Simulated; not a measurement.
# Cu (Fm-3m, 1 atom in the cell): vibrational entropy S against temperature, fitted and tested on a withheld row

System: Cu (Fm-3m, 1 atom in the cell), 1 Cu in the cell. Cell as run: a = 2.520, b = 2.520, c = 2.520 Å, angles 60.0, 60.0, 60.0°, 1 atoms. From the study “Lattice dynamics of Cu (Fm-3m, 1 atom in the cell)”.

Method: DFT PBEsol, scalar-relativistic, plane waves, PAW; PAW set soft_1. Settings shared by all rows: cutoff 420 eV, 24×24×24 k-mesh, 4×4×4 q-mesh, Methfessel-Paxton occupations, smearing width 0.2 eV, PAW set soft 1. These are harmonic frequencies at zero temperature: anharmonic shifts, linewidths and thermal expansion are left out.

Harmonic thermodynamic functions per atom, from the density of states. Interpolated from a 4×4×4 q mesh.

Results; the value marked ? is withheld:

| temperature (K) | vibrational entropy S (J/mol-atom/K) |
| --- | --- |
| 0 | 0.00 |
| 50 | 2.04 |
| 100 | 9.14 |
| 200 | 22.24 |
| 300 | 31.44 |
| 400 | 38.28 |
| 500 | ? |
| 600 | 48.15 |
| 700 | 51.94 |
| 800 | 55.24 |
| 900 | 58.15 |
| 1000 | 60.76 |

**Question.** What vibrational entropy S should the row at temperature = 500 K hold? Fit a suitable law to the other rows.

**Law.** At high temperature the harmonic entropy is S = 3R [ln(T/θ₀) + 1] + b/T², with kθ₀ the geometric mean of ħω, so S − 3R ln T is a straight line in 1/T² (3R = 24.943 J/(mol K), T in K). Only rows from 300 K up are used. In symbols, S − 3R ln T = c0 + c1 (10⁴/T²), with vibrational entropy S in J/mol-atom/K.

**Fit.** Least squares on 7 rows: the means are 0.0371096 for 10⁴/T² and -111.349 for S − 3R ln T; the sums about the means are Sxx = 0.00829651 and Sxy = 0.0582167. So c1 = Sxy/Sxx = 7.017 and c0 = -111.349 − c1 × 0.0371096 = -111.609.

| temperature (K) | 10⁴/T² | S − 3R ln T | computed | fit | computed − fit |
| --- | --- | --- | --- | --- | --- |
| 300 | 0.11111 | -110.8317 | 31.44 | 31.442 | -0.002 |
| 400 | 0.0625 | -111.1675 | 38.28 | 38.277 | 0.003 |
| 600 | 0.027778 | -111.4112 | 48.15 | 48.147 | 0.003 |
| 700 | 0.020408 | -111.4662 | 51.94 | 51.940 | 0.000 |
| 800 | 0.015625 | -111.4969 | 55.24 | 55.238 | 0.002 |
| 900 | 0.012346 | -111.5249 | 58.15 | 58.152 | -0.002 |
| 1000 | 0.01 | -111.5429 | 60.76 | 60.764 | -0.004 |

The intercept is 3R (1 − ln θ₀), so θ₀ = exp(1 − c0/3R) = 239 K, or 166 cm⁻¹.

**Prediction.** At temperature = 500 K, 10⁴/T² = 0.04, the fit gives S − 3R ln T = -111.3283, so the law predicts 43.685 J/mol-atom/K. The computed value is 43.69 J/mol-atom/K, within one unit of its last digit of the prediction. The row lies between fitted rows, so this is an interpolation.

Measured cost: 5.1 min on 4 threads of Arm Neoverse V2, shared host (DFPT phonons, PBEsol, Cu, 1 atom, k-mesh 24×24×24, cutoff 420 eV, q-mesh 4×4×4).

[Hosts, paths, dates, database ids (printed as entryN), source tags and the programs' standing remarks are cut or masked in the printed files.]
